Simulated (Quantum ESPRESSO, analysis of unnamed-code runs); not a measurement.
# Vibrations at H_i in Al2O3 (R-3c) from displaced atoms (Quantum ESPRESSO)

Aim: the highest vibrational modes at H_i in Al2O3 (R-3c), charge +1, from forces under small displacements. Model: a cell of 80 host atoms with 1 H put in.

Method: Quantum ESPRESSO plane-wave DFT, PBE, GBRV 1.5 PBE potentials; relaxation and finite-displacement force constants of a defect supercell, in Quantum ESPRESSO 7.5.

## (1) The structure

The cell holds 81 atoms: 32 Al, 48 O and 1 H. Its edges and angles: a = 10.377 Å, b = 10.377 Å, c = 10.377 Å, α = 55.3°, β = 55.3°, γ = 55.3°. It derives from Al2O3. Nearest the centre at fractional (0.731, 0.199, 0.496): H81 at 0.01 Å, O49 at 1.00 Å, Al54 at 1.53 Å, Al41 at 1.61 Å, O58 at 1.85 Å, O80 at 1.86 Å, Al53 at 2.16 Å, O46 at 2.32 Å. The cell carries charge +1.

The host's cell was relaxed beforehand at this level; the supercell's shortest repeat is 9.6 Å, and it is sampled at the zone centre.

## (2) Relaxation

Harmonic modes want a structure without forces; the start is slightly displaced and has no symmetry.

The input, pw.in:

```
&CONTROL
  calculation = 'relax'
  prefix = 'pwscf'
  outdir = './tmp'
  pseudo_dir = './pseudo'
  tprnfor = .true.
  disk_io = 'low'
  nstep = 90
  forc_conv_thr = 0.00047
  etot_conv_thr = 0.0001
/
&SYSTEM
  ibrav = 0
  nat = 81
  ntyp = 3
  ecutwfc = 45
  ecutrho = 360
  nbnd = 200
  occupations = 'smearing'
  smearing = 'fd'
  degauss = 0.00073499
  tot_charge = 1
  nosym = .true.
/
&ELECTRONS
  conv_thr = 8d-08
  electron_maxstep = 100
  mixing_beta = 0.5
/
&IONS
  ion_dynamics = 'bfgs'
/
ATOMIC_SPECIES
Al    26.9815 al_pbe_v1.uspp.F.UPF
O     15.9990 o_pbe_v1.2.uspp.F.UPF
H      1.0080 h_pbe_v1.4.uspp.F.UPF
CELL_PARAMETERS angstrom
   4.8160606224    2.7805539493    8.7613177564
  -4.8160606224    2.7805539493    8.7613177564
   0.0000000000   -5.5611078986    8.7613177564
ATOMIC_POSITIONS angstrom
Al     0.0000184523    0.0044811831    8.5092438425
Al    -0.0133588776   -0.0068200618   11.1847343434
[... 1 atom line left out ...]
Al    -0.0093071235    0.0073476308    4.6339740295
O      0.9350581766   -1.4042339953    5.4753848204
[... 1 atom line left out ...]
O     -1.6992719781   -0.1326193577    5.4481975722
[... 3 atom lines left out ...]
Al    -0.0229520365   -2.7877202484   12.8793370024
[... 1 atom line left out ...]
Al    -0.0004878256   -2.7672881013    6.3142724647
[... 2 atom lines left out ...]
O      1.6475464669   -2.6543869173   12.0486022255
[... 1 atom line left out ...]
O      0.7192873406   -1.2758829396    9.8651328198
[... 1 atom line left out ...]
O     -0.9234682495   -1.3686991358   12.0366769813
[... 5 atom lines left out ...]
O     -0.7269356157    1.4986450650   12.0412832767
[... 2 atom lines left out ...]
O     -3.1482662488   -0.1299872988   12.0466390931
[... 7 atom lines left out ...]
O     -4.0814300393   -1.5066422212   14.2476782986
[... 3 atom lines left out ...]
Al     2.4093699085    1.3814115494   12.8922356412
Al     2.3780641168    1.3733058626   15.5857105169
[... 1 atom line left out ...]
Al     2.4193813888    1.3775945192    9.0209644689
O      3.3434715422   -0.0230525241    9.8752197072
O      4.1004095556    1.5025661927   12.0427031710
O      0.7348786697    1.2623733982    9.8729612774
O      3.1371636064    2.8930623847    9.8445830300
O      1.6613625406   -0.1324421689   12.0656679548
O      1.4722420347    2.7950427736   12.0470117841
[... 2 atom lines left out ...]
Al     2.3873516910   -1.4023796636   10.7284962126
Al     2.3979618130   -1.4060883815   13.3949983758
O      3.3626163571   -2.8023643138   14.2340135265
[... 1 atom line left out ...]
O      0.7369250154   -1.5024816386   14.2258566821
O      3.1521287478    0.1051868314   14.2349978061
[... 1 atom line left out ...]
O      1.4669467778    0.0043752053   16.4269639368
[... 1 atom line left out ...]
Al    -0.0045280141    2.7782822946   19.9612601215
[... 1 atom line left out ...]
Al    -0.0084535709    2.7598244185   13.4041814298
O      0.9479736699    1.3881663487   14.2452696118
[... 5 atom lines left out ...]
Al    -0.0001860808    0.0125959122   21.6306755847
[... 1 atom line left out ...]
Al    -0.0036870461    0.0005780215   15.0714364935
[... 3 atom lines left out ...]
O     -1.6857392825   -0.1265759197   18.6207313512
[... 2 atom lines left out ...]
O     -0.9348192823    1.3900665287   20.7863817142
H      2.5558722479   -0.1627784711   12.4985874354
K_POINTS gamma
```

Started as:

```sh
> OMP_NUM_THREADS=1 mpirun -n 4 pw.x -in pw.in > pw.out
```

Output:

```text
[shortened: banners, details of potentials and solvers, and blank lines are left out]
     gamma-point specific algorithms are used
     one sub-group per band group will be used
     scalapack distributed-memory algorithm (size of sub-group:  2*  2 procs)
     bravais-lattice index     =            0
     lattice parameter (alat)  =      19.6101  a.u.
     unit-cell volume          =    4750.5135 (a.u.)^3
     number of atoms/cell      =           81
     number of atomic types    =            3
     number of electrons       =       384.00
     number of Kohn-Sham states=          200
     kinetic-energy cutoff     =      45.0000  Ry
     charge density cutoff     =     360.0000  Ry
     scf convergence threshold =      8.0E-08
     mixing beta               =       0.5000
     number of iterations used =            8  plain     mixing
     energy convergence thresh.=      1.0E-04
     force convergence thresh. =      4.7E-04
     Exchange-correlation=  SLA  PW   PBX  PBC
                           (   1   4   3   4   0   0   0)
     nstep                     =           90
     crystal axes: (cart. coord. in units of alat)
               a(1) = (   0.464099   0.267948   0.844284 )
               a(2) = (  -0.464099   0.267948   0.844284 )
               a(3) = (   0.000000  -0.535896   0.844284 )
     PseudoPot. # 1 for Al read from file:
     al_pbe_v1.uspp.F.UPF
     Pseudo is Ultrasoft + core correction, Zval =  3.0
[...]
PseudoPot. # 2 for O  read from file:
     o_pbe_v1.2.uspp.F.UPF
     Pseudo is Ultrasoft + core correction, Zval =  6.0
[...]
PseudoPot. # 3 for H  read from file:
     h_pbe_v1.4.uspp.F.UPF
     Pseudo is Ultrasoft, Zval =  1.0
     atomic species   valence    mass     pseudopotential
     Al                3.00    26.98150     Al( 1.00)
     O                 6.00    15.99900     O ( 1.00)
     H                 1.00     1.00800     H ( 1.00)
     No symmetry found
     site n.     atom                  positions (alat units)
         1        Al     tau(   1) = (   0.0000018   0.0004318   0.8199929  )
         2        Al     tau(   2) = (  -0.0012873  -0.0006572   1.0778165  )
         3        Al     tau(   3) = (   0.0000869   0.0019372   0.1864647  )
         4        Al     tau(   4) = (  -0.0008969   0.0007081   0.4465527  )
[...]
number of k points=     1  Fermi-Dirac smearing, width (Ry)=  0.0007
                       cart. coord. in units 2pi/alat
        k(    1) = (   0.0000000   0.0000000   0.0000000), wk =   2.0000000
     Dense  grid:   273920 G-vectors     FFT dimensions: ( 120, 120, 120)
     Smooth grid:    96819 G-vectors     FFT dimensions: (  90,  90,  90)
     starting charge     384.9210, renormalised to     384.0000
     Self-consistent Calculation
     iteration #  1     ecut=    45.00 Ry     beta= 0.50
     total energy              =   -1771.66945593 Ry
     estimated scf accuracy    <      17.57651647 Ry
     iteration #  2     ecut=    45.00 Ry     beta= 0.50
     total energy              =   -1776.85157958 Ry
     estimated scf accuracy    <       1.71268264 Ry
     iteration #  3     ecut=    45.00 Ry     beta= 0.50
     total energy              =   -1776.94612223 Ry
     estimated scf accuracy    <       0.17904899 Ry
[...]
c_bands:  1 eigenvalues not converged
[...]
[... 178 further cycles ...]
[...]
estimated scf accuracy    <       0.00000053 Ry
     iteration #  3     ecut=    45.00 Ry     beta= 0.50
     total energy              =   -1777.27103346 Ry
     estimated scf accuracy    <       0.00000007 Ry
     iteration #  4     ecut=    45.00 Ry     beta= 0.50
     total energy              =   -1777.27103347 Ry
     estimated scf accuracy    <          9.2E-09 Ry
     iteration #  5     ecut=    45.00 Ry     beta= 0.50
     End of self-consistent calculation
          k = 0.0000 0.0000 0.0000 ( 12117 PWs)   bands (ev):
   -12.4144 -11.5322 -10.7511 -10.6782 -10.6372 -10.5966 -10.5598 -10.5483
   -10.5318 -10.5240 -10.5221 -10.4957 -10.2567  -9.9654  -9.8903  -9.8063
    -9.7227  -9.6812  -9.6505  -9.5466  -9.5301  -9.5011  -9.4357  -9.3221
    -9.2795  -9.2719  -9.2424  -9.2048  -9.1716  -9.1630  -9.1569  -9.1470
[...]
the Fermi energy is     9.2161 ev
!    total energy              =   -1777.27103347 Ry
     estimated scf accuracy    <          5.2E-10 Ry
     smearing contrib. (-TS)   =       0.00000000 Ry
     internal energy E=F+TS    =   -1777.27103347 Ry
     The total energy is F=E-TS. E is the sum of the following terms:
     one-electron contribution =    -324.07496928 Ry
     hartree contribution      =     440.67548805 Ry
     xc contribution           =    -498.83856735 Ry
     ewald contribution        =   -1395.03298489 Ry
     convergence has been achieved in   5 iterations
     Forces acting on atoms (cartesian axes, Ry/au):
     atom    1 type  1   force =    -0.00010883    0.00000695   -0.00033240
     atom    2 type  1   force =     0.00022380   -0.00003810   -0.00023104
     atom    3 type  1   force =    -0.00001086    0.00017765    0.00004988
     atom    4 type  1   force =    -0.00019112   -0.00006809   -0.00001945
[...]
Total force =     0.001795     Total SCF correction =     0.000031
     Energy error            =      9.6E-06 Ry
     Gradient error          =      4.9E-04 Ry/Bohr
     number of scf cycles    =  30
     number of bfgs steps    =  29
     energy             old  =   -1777.2710238388 Ry
     energy             new  =   -1777.2710334695 Ry
     CASE: energy            _new < energy            _old
     new trust radius        =       0.0038104793 bohr
     new conv_thr            =       0.0000000008 Ry
ATOMIC_POSITIONS (angstrom)
Al               0.0017144084       -0.0063210071        8.5020736810
Al              -0.0949022485        0.0046633220       11.1610860975
Al              -0.0139152063       -0.0085782347        1.9557225140
Al               0.0263018717        0.0079277777        4.6470010336
[...]
Self-consistent Calculation
     iteration #  1     ecut=    45.00 Ry     beta= 0.50
     total energy              =   -1777.27103832 Ry
     estimated scf accuracy    <       0.00000208 Ry
     iteration #  2     ecut=    45.00 Ry     beta= 0.50
     total energy              =   -1777.27103850 Ry
     estimated scf accuracy    <       0.00000025 Ry
     iteration #  3     ecut=    45.00 Ry     beta= 0.50
     total energy              =   -1777.27103854 Ry
     estimated scf accuracy    <       0.00000003 Ry
     iteration #  4     ecut=    45.00 Ry     beta= 0.50
     total energy              =   -1777.27103854 Ry
     estimated scf accuracy    <          4.0E-09 Ry
     iteration #  5     ecut=    45.00 Ry     beta= 0.50
     End of self-consistent calculation
          k = 0.0000 0.0000 0.0000 ( 12117 PWs)   bands (ev):
   -12.4167 -11.5326 -10.7511 -10.6783 -10.6372 -10.5968 -10.5595 -10.5480
   -10.5319 -10.5239 -10.5218 -10.4959 -10.2568  -9.9653  -9.8904  -9.8064
    -9.7228  -9.6812  -9.6505  -9.5467  -9.5299  -9.5011  -9.4356  -9.3220
    -9.2794  -9.2720  -9.2424  -9.2046  -9.1718  -9.1631  -9.1570  -9.1469
[...]
the Fermi energy is     9.2155 ev
!    total energy              =   -1777.27103854 Ry
     estimated scf accuracy    <          2.4E-10 Ry
     smearing contrib. (-TS)   =       0.00000000 Ry
     internal energy E=F+TS    =   -1777.27103854 Ry
     The total energy is F=E-TS. E is the sum of the following terms:
     one-electron contribution =    -324.07705454 Ry
     hartree contribution      =     440.67621695 Ry
     xc contribution           =    -498.83876111 Ry
     ewald contribution        =   -1395.03143984 Ry
     convergence has been achieved in   5 iterations
     Forces acting on atoms (cartesian axes, Ry/au):
     atom    1 type  1   force =    -0.00012297    0.00005640   -0.00029041
     atom    2 type  1   force =     0.00009919   -0.00002367   -0.00013576
     atom    3 type  1   force =    -0.00001004    0.00009434    0.00006075
     atom    4 type  1   force =    -0.00020686   -0.00007743    0.00002267
[...]
Total force =     0.001312     Total SCF correction =     0.000026
     Energy error            =      5.1E-06 Ry
     Gradient error          =      4.2E-04 Ry/Bohr
     bfgs converged in  31 scf cycles and  30 bfgs steps
     (criteria: energy <  1.0E-04 Ry, force <  4.7E-04 Ry/Bohr)
     End of BFGS Geometry Optimization
     Final energy             =   -1777.2710385429 Ry
Begin final coordinates
ATOMIC_POSITIONS (angstrom)
Al               0.0017144084       -0.0063210071        8.5020736810
Al              -0.0949022485        0.0046633220       11.1610860975
Al              -0.0139152063       -0.0085782347        1.9557225140
Al               0.0263018717        0.0079277777        4.6470010336
[...]
End final coordinates
   JOB DONE.
```

Run time: 15 min. Hardware: 4 MPI ranks of Arm Neoverse V1, shared host; peak memory 1.6 GiB.

Relaxation path (22 of 31):

```
step  energy less that of the first step (eV)
   0                                   0.0000
   1                                  -1.8764
   3                                  -2.3672
   4                                  -2.5116
   6                                  -2.7040
   7                                  -2.8070
   9                                  -2.9222
  10                                  -2.9688
  11                                  -3.0176
  13                                  -3.1925
  14                                  -3.3227
  16                                  -3.4691
  17                                  -3.5985
  19                                  -3.6879
  20                                  -3.7133
  21                                  -3.7263
  23                                  -3.7418
  24                                  -3.7451
  26                                  -3.7478
  27                                  -3.7483
  29                                  -3.7487
  30                                  -3.7488
```

The atoms that moved most (Å):

```
atom      dx      dy      dz  length
 H81  -0.342   0.564  -1.289   1.448
 O49   0.005   0.173  -0.076   0.189
Al41   0.025   0.112   0.142   0.183
Al53   0.032  -0.146  -0.080   0.169
 O45  -0.087   0.016   0.065   0.110
  O7   0.057   0.035   0.075   0.101
Al54   0.069  -0.027   0.048   0.088
 Al2  -0.082   0.011  -0.024   0.086
```

From the first step to the last the energy fell by 3.749 eV, and the largest move was 1.45 Å (H81).

## (3) Displaced atoms

Forces at +u and −u give one row of force constants by a central difference; the threshold is tighter, since small differences of forces are read.

4 atoms, the light atom and those nearest to it (O45, O49, Al53 and H81) are moved by ±0.015 Å along x, y and z, one at a time: 24 runs. The first:

The input, pw.in:

```
&CONTROL
  calculation = 'scf'
  prefix = 'pwscf'
  outdir = './tmp'
  pseudo_dir = './pseudo'
  tprnfor = .true.
  disk_io = 'low'
/
&SYSTEM
  ibrav = 0
  nat = 81
  ntyp = 3
  ecutwfc = 45
  ecutrho = 360
  nbnd = 200
  occupations = 'smearing'
  smearing = 'fd'
  degauss = 0.00073499
  tot_charge = 1
  nosym = .true.
/
&ELECTRONS
  conv_thr = 2d-09
  electron_maxstep = 100
  mixing_beta = 0.5
  startingpot = 'file'
  startingwfc = 'file'
/
ATOMIC_SPECIES
Al    26.9815 al_pbe_v1.uspp.F.UPF
O     15.9990 o_pbe_v1.2.uspp.F.UPF
H      1.0080 h_pbe_v1.4.uspp.F.UPF
CELL_PARAMETERS angstrom
   4.8160606224    2.7805539493    8.7613177564
  -4.8160606224    2.7805539493    8.7613177564
   0.0000000000   -5.5611078986    8.7613177564
ATOMIC_POSITIONS angstrom
Al     0.0017144084   -0.0063210071    8.5020736810
Al    -0.0949022485    0.0046633220   11.1610860976
[... 38 atom lines left out ...]
Al     2.4344842778    1.4935975392   13.0346107410
[... 7 atom lines left out ...]
O      1.6663399422    0.0407152355   11.9900859001
[... 4 atom lines left out ...]
Al     2.4669101614   -1.4330311580   13.4433911861
[... 3 atom lines left out ...]
O      3.1404759976    0.1115377962   14.2507822774
[... 21 atom lines left out ...]
O     -0.9628181288    1.3795070522   20.8236130121
H      2.2142738689    0.4007764221   11.2097190209
K_POINTS gamma
```

Output:

```text
[shortened: banners, details of potentials and solvers, and blank lines are left out]
[banner, memory and clock lines left out]
     gamma-point specific algorithms are used
     one sub-group per band group will be used
     bravais-lattice index     =            0
     lattice parameter (alat)  =      19.6101  a.u.
     unit-cell volume          =    4750.5135 (a.u.)^3
     number of atoms/cell      =           81
     number of atomic types    =            3
     number of electrons       =       384.00
     number of Kohn-Sham states=          200
     kinetic-energy cutoff     =      45.0000  Ry
     charge density cutoff     =     360.0000  Ry
     scf convergence threshold =      2.0E-09
     mixing beta               =       0.5000
     number of iterations used =            8  plain     mixing
     Exchange-correlation=  SLA  PW   PBX  PBC
                           (   1   4   3   4   0   0   0)
     crystal axes: (cart. coord. in units of alat)
[...]
The initial density is read from file :
     ./tmp/pwscf.save/charge-density
     Self-consistent Calculation
     iteration #  1     ecut=    45.00 Ry     beta= 0.50
     total energy              =   -1777.26687013 Ry
     estimated scf accuracy    <       0.02574653 Ry
     iteration #  2     ecut=    45.00 Ry     beta= 0.50
[...]
total energy              =   -1777.27092112 Ry
     estimated scf accuracy    <       0.00000001 Ry
     iteration #  8     ecut=    45.00 Ry     beta= 0.50
[...]
k = 0.0000 0.0000 0.0000 ( 12117 PWs)   bands (ev):
   -12.4296 -11.5338 -10.7515 -10.6785 -10.6368 -10.5973 -10.5615 -10.5464
[...]
the Fermi energy is     9.2102 ev
!    total energy              =   -1777.27092112 Ry
     estimated scf accuracy    <          2.0E-09 Ry
[...]
convergence has been achieved in   8 iterations
     Forces acting on atoms (cartesian axes, Ry/au):
     atom    1 type  1   force =    -0.00060813    0.00005048   -0.00057183
[...]
Total force =     0.010102     Total SCF correction =     0.000086
```

Wall time 36 s (4 MPI ranks); peak memory 1.2 GiB; 2.4 min of CPU time.

Force on H81 when it is itself moved (eV/Å):

```
move       Fx       Fy       Fz
  −x   0.1574   0.1038  -0.1769
  +x  -0.1633  -0.0949   0.1556
  −y   0.0955   0.1428  -0.1202
  +y  -0.1031  -0.1421   0.1112
  −z  -0.1591  -0.1078   0.2947
  +z   0.1740   0.1242  -0.3262
```

The 24 runs took 14 min together.

## (4) The modes

The force constants among the moved atoms are symmetrised, corrected on the diagonal by the sum over all atoms, weighted by the masses and diagonalised.

Frequencies (cm⁻¹): 340, 376, 390, 417, 432, 473, 510, 532, 616, 923, 1260, 3044.

The highest, neighbours within 1.3 cm⁻¹ together:

```
mode (cm⁻¹)  modes  mostly on  share
       3044      1        H81   0.94
       1260      1        H81   0.97
        923      1        H81   0.86
        616      1        O45   0.81
        532      1  2 O atoms   0.65
        510      1  2 O atoms   0.77
        473      1        O49   0.59
        432      1  2 O atoms   0.71
```

With one mass changed (modes that lie mostly on that atom and can be followed):

```
atom  new mass (u)  mode (cm⁻¹)  with the new mass (cm⁻¹)  old over new
 H81         2.014         3044                      2218         1.373
 H81         2.014         1260                       906         1.391
 H81         2.014          923                       710         1.300
```

## (5) Summary of results

- atoms displaced: 4
- highest modes: 3044, 1260, 923, 616 cm⁻¹
- highest mode lies on: H81, share 0.94

What this shows: The highest mode lies at 3044 cm⁻¹, with a share of 0.94 on H81. In the relaxed cell the nearest neighbours of H81 are O49 at 1.02 Å, O45 at 1.69 Å and Al53 at 2.04 Å. A mass of 2.01 u on H81 moves the 3044 cm⁻¹ mode to 2218 cm⁻¹, a ratio of 1.373 against 1.414 for the atom alone on a fixed wall. The host's spectrum isn't part of this session; modes inside it are discrete here only because the other atoms are held. The runs told in this session's steps took 29 min of wall time together, on 4 MPI ranks. Limits: harmonic modes at zero temperature, one cell at the zone centre, and PBE's own bond lengths, which move frequencies by a few per cent; hydrogen in a bridge or a short hydrogen bond is strongly anharmonic, and modes on the outer displaced atoms depend on the cut.

[Logs are printed without paths, hosts, clocks, repeated set-up lines and the standing remarks that a program may print on its own settings, such as how far it seeks lower states.]

[Hosts, paths, dates, database ids (printed as entryN), source tags and the programs' standing remarks are cut or masked in the printed files.]
